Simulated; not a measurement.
# Collinear magnetic orders of Eu in P-6m2, not its usual structure, part 2 of 2

Wanted: the moments of Eu in P-6m2, not its usual structure and the energy of each order that was tried.

Plane-wave spin-polarised DFT; first run at LDA with U = 6 eV on Eu f; each input names its own settings.

So far, largest site moment (μB): step 2 (run 1 (ferro ++++)) 7.23; step 3 (antiferromagnetic, start moments [7.0, -7.0, 7.0, -7.0] μB …) 7.11.

This is not the structure that Eu takes at ambient pressure and room temperature (bcc); it is a model or a phase of other conditions.

In doubt: couplings from runs with rigid moments are approximate, which bears on exchange couplings and what follows from them.

### Step 5. Start 4: antiferro q=(0,0,1/2) +−+−+−−+

Level of this step: LDA with U = 6 eV on Eu f; plane-wave spin-polarised DFT, collinear, default PAW files, self-consistent single point.

A self-consistent run from these starting moments shows which magnetic state they lead to.

The cell is doubled to 8 atoms to hold this order.

The input, input.yaml:

```yaml
crystal:
  lattice:
    - [3.983096492, 0.0, 0.0]
    - [-1.991548246, 3.4494627478, 0.0]
    - [0.0, 0.0, 25.5324747]
  atoms:
    - { symbol: Eu, position: [0.0, 0.0, 0.37488618], spin: 7.0 }
    - { symbol: Eu, position: [0.0, 0.0, 0.87488618], spin: -7.0 }
    - { symbol: Eu, position: [0.33333333, 0.66666667, 0.0], spin: 7.0 }
    - { symbol: Eu, position: [0.33333333, 0.66666667, 0.5], spin: -7.0 }
    - { symbol: Eu, position: [0.0, 0.0, 0.12511382], spin: 7.0 }
    - { symbol: Eu, position: [0.0, 0.0, 0.62511382], spin: -7.0 }
    - { symbol: Eu, position: [0.66666667, 0.33333333, 0.25], spin: -7.0 }
    - { symbol: Eu, position: [0.66666667, 0.33333333, 0.75], spin: 7.0 }
magnetization:
  spin_polarized: true
kpoints:
  mp_grid: { grid: [12, 12, 2] }
hamiltonian:
  xc: lda
  hubbard:
    sites: [{ species: Eu, l: f, u_eff: 6.0 }]
    projectors: ortho-atomic
scf:
  occupations: { method: fermi_dirac, width: 0.1 }
  lower_state_search: "off"
checkpoint:
  write: ground.run
  compress: false
  write_wavefunctions: false
  write_every: 100000
```

Launch:

```bash
$ dft run input.yaml --threads 4 --pin off --max-ram 8192MiB --backend cpu --events-out ev --progress --plain --runs-dir out
```

Numbers of over 12 decimals in the logs are rounded to 6 here.

Log:

```text
[...]
Crystal: 8 atoms, lattice volume = 350.805 Å³
Basis set: ecut = 420 eV, 6913 PW (Γ)
Bands: 116, of which v1, the nominal top of the filled ones, is band 68 counted from 1 (67 counted from 0)
Symmetry: 6 space group operations
[...]
k-points: 38 of 288 (time reversal used)
[...]
Starting moments: Σ|m| = 56 μB on 8 of 8 sites
[...]
Per-site moments (μB) at R_I (Å): [(7.117989, 1.621700), (-7.117989, 1.621700), (7.174219, 1.623645), (-7.174219, 1.623645), (7.184037, 1.621700), (-7.184037, 1.621700), (-7.100743, 1.621700), (7.100743, 1.621700)]
Free energy (F): -68522.545631 eV
[...]
Internal energy: -68522.217248 eV  (E = F + TS)
E sigma→0 (E₀):  -68522.381439 eV
Entropy (-TS):   -0.328383 eV (-41.048 meV/atom)
Fermi energy:    8.379762 eV
[...]
Occupation matrices written to <dir>
[key lines of the parts left out:]
SCF converged after 13 iterations
Magnetization: 0.0000 μB (68.0000 up, 68.0000 down)
```

The job ended after 73 s (4 threads of Arm Neoverse V2, shared host; peak memory 2.7 GiB).

The run ends antiferromagnetic, with moments up to 7.18 μB, 15.3 meV an atom above the first run in free energy.

### Step 6. Run 5 (antiferro q=(0,1/2,0) +−−++−+−)

A self-consistent run from these starting moments shows which magnetic state they lead to.

The cell is doubled to 8 atoms to hold this order.

This run holds the same structure in another cell (b 3.983 → 7.966 Å, c 25.532 → 12.766 Å).

input.yaml, the sections that differ from step 5:

```yaml
crystal:
  lattice:
    - [3.983096492, 0.0, 0.0]
    - [-3.983096492, 6.8989254956, 0.0]
    - [0.0, 0.0, 12.76623735]
  atoms:
    - { symbol: Eu, position: [0.0, 0.0, 0.74977236], spin: 7.0 }
    - { symbol: Eu, position: [0.0, 0.5, 0.74977236], spin: -7.0 }
    - { symbol: Eu, position: [0.33333333, 0.333333335, 0.0], spin: -7.0 }
    - { symbol: Eu, position: [0.33333333, 0.833333335, 0.0], spin: 7.0 }
    - { symbol: Eu, position: [0.0, 0.0, 0.25022764], spin: 7.0 }
    - { symbol: Eu, position: [0.0, 0.5, 0.25022764], spin: -7.0 }
    - { symbol: Eu, position: [0.66666667, 0.166666665, 0.5], spin: 7.0 }
    - { symbol: Eu, position: [0.66666667, 0.666666665, 0.5], spin: -7.0 }
kpoints:
  mp_grid: { grid: [12, 6, 4] }
# magnetization, hamiltonian, scf, checkpoint: as in step 5
```

Log:

```text
[...]
Crystal: 8 atoms, lattice volume = 350.805 Å³
Basis set: ecut = 420 eV, 6861 PW (Γ)
Bands: 116, of which v1, the nominal top of the filled ones, is band 68 counted from 1 (67 counted from 0)
Symmetry: 4 space group operations
[...]
k-points: 75 of 288 (time reversal used)
[...]
Starting moments: Σ|m| = 56 μB on 8 of 8 sites
[...]
Per-site moments (μB) at R_I (Å): [(7.111217, 1.621700), (-7.111217, 1.621700), (-7.107900, 1.623645), (7.107900, 1.623645), (7.111217, 1.621700), (-7.111217, 1.621700), (7.107786, 1.621700), (-7.107786, 1.621700)]
Free energy (F): -68522.481415 eV
[...]
Internal energy: -68522.151105 eV  (E = F + TS)
E sigma→0 (E₀):  -68522.316260 eV
Entropy (-TS):   -0.330310 eV (-41.289 meV/atom)
Fermi energy:    8.405216 eV
[...]
Occupation matrices written to <dir>
[key lines of the parts left out:]
SCF converged after 14 iterations
Magnetization: 0.0000 μB (68.0000 up, 68.0000 down)
```

The job ended after 2.4 min (4 threads; peak memory 4.5 GiB; 9.6 min of CPU time).

The run ends antiferromagnetic, with moments up to 7.11 μB, 23.3 meV an atom above the first run in free energy.

### Step 7. Ranking

Lowest of the starts tried; no proof of the ground state. Ranking, by row:

```csv
typed order,final state,order kept,energy over the lowest (meV an atom),energy (meV a magnetic atom),largest moment (μB),net moment (μB a cell),atoms
ferro ++++,ferromagnetic,yes,0,0,7.225,29.88,4
"antiferro q=(0,0,1/2) +-+-+--+",antiferromagnetic,yes,15.28,15.28,7.184,0,8
"antiferro q=(0,1/2,0) +--++-+-",antiferromagnetic,yes,23.31,23.31,7.111,0,8
antiferro +-+-,antiferromagnetic,yes,25.59,25.59,7.107,0.068,4
```

### Step 8. Against a Heisenberg model

Couplings from a run on the lowest state (rigid moments), the nearest shells, then any above a tenth of the largest J:

```csv
pair,distance (Å),mean J (meV),range within the shell (meV)
Eu–Eu,3.93,4.73,0.078
Eu–Eu,3.98,4.26,0.16
Eu–Eu,5.60,-0.160,0
Eu–Eu,6.38,-0.561,0
Eu–Eu,6.39,-0.553,0
Eu–Eu,6.78,-0.262,0
Eu–Eu,6.87,-0.228,0
Eu–Eu,6.90,-0.249,0.053
```

With E = −Σ J e·e over ordered pairs, summed pair by pair out to 10.21 Å, the orders cost (meV a magnetic atom):

```csv
typed order,self-consistent,from the couplings
ferro ++++,0.0,0.0
"antiferro q=(0,0,1/2) +-+-+--+",15.3,33.4
"antiferro q=(0,1/2,0) +--++-+-",23.3,44.6
antiferro +-+-,25.6,47.8
```

### Step 9. Results

```json
{
 "lowest state found": "ferromagnetic (typed ferro ++++)",
 "largest site moment in that state": "7.23 μB",
 "net moment a cell in that state": "29.9 μB",
 "next state": "antiferromagnetic, 15.3 meV a magnetic atom higher"
}
```

What this shows: Of the runs that finished, the ferromagnetic state from the start «ferro ++++» lies lowest, with moments up to 7.23 μB, 15 meV a magnetic atom below the next, an antiferromagnetic state. The moments on Eu change by no more than 2 % between the orders, so they keep their size. A coupling run on the lowest state with moments reads a negative rotation (-1.4 meV a cell at q = (0.00, 0.08, 0.25) of its cell, a point of a coarse mesh), so another order, collinear or not, may lie lower; for orders in the ranking the self-consistent energies outweigh this reading. The couplings rank the orders as the self-consistent runs do; the largest miss is 22.3 meV, on an order at 25.6 meV. Not in the ranking, since the run did not finish: «antiferro q=(0,1/2,1/2) +−+−+−−+».

**Limits.** Only free energies at a smearing of 0.1 eV are compared; with states at the Fermi level the differences shift at zero width. Only 4 distinct end states were reached, which is no proof of the ground state: further patterns and wavevectors are not in the ranking. The cell is a computed entry of a database, at its computed volume; whether it is the phase that this substance takes at low temperature was not checked, so the results belong to this structure alone. The program's own search for lower states was off in the run that this rests on. The 4f shell is half filled, so it carries no orbital moment to first order.

[Logs and program files are shortened in this print: banners, set-up blocks, solver, clock and traceback lines can be left out without a mark of their own.]

[Logs are printed without paths, hosts, clocks, repeated set-up lines and the standing remarks that a program may print on its own settings, such as how far it seeks lower states.]

[Hosts, paths, dates, database ids (printed as entryN), source tags and the programs' standing remarks are cut or masked in the printed files.]

[Where a cell is said to come from a database of computed structures, the database is the Materials Project.]
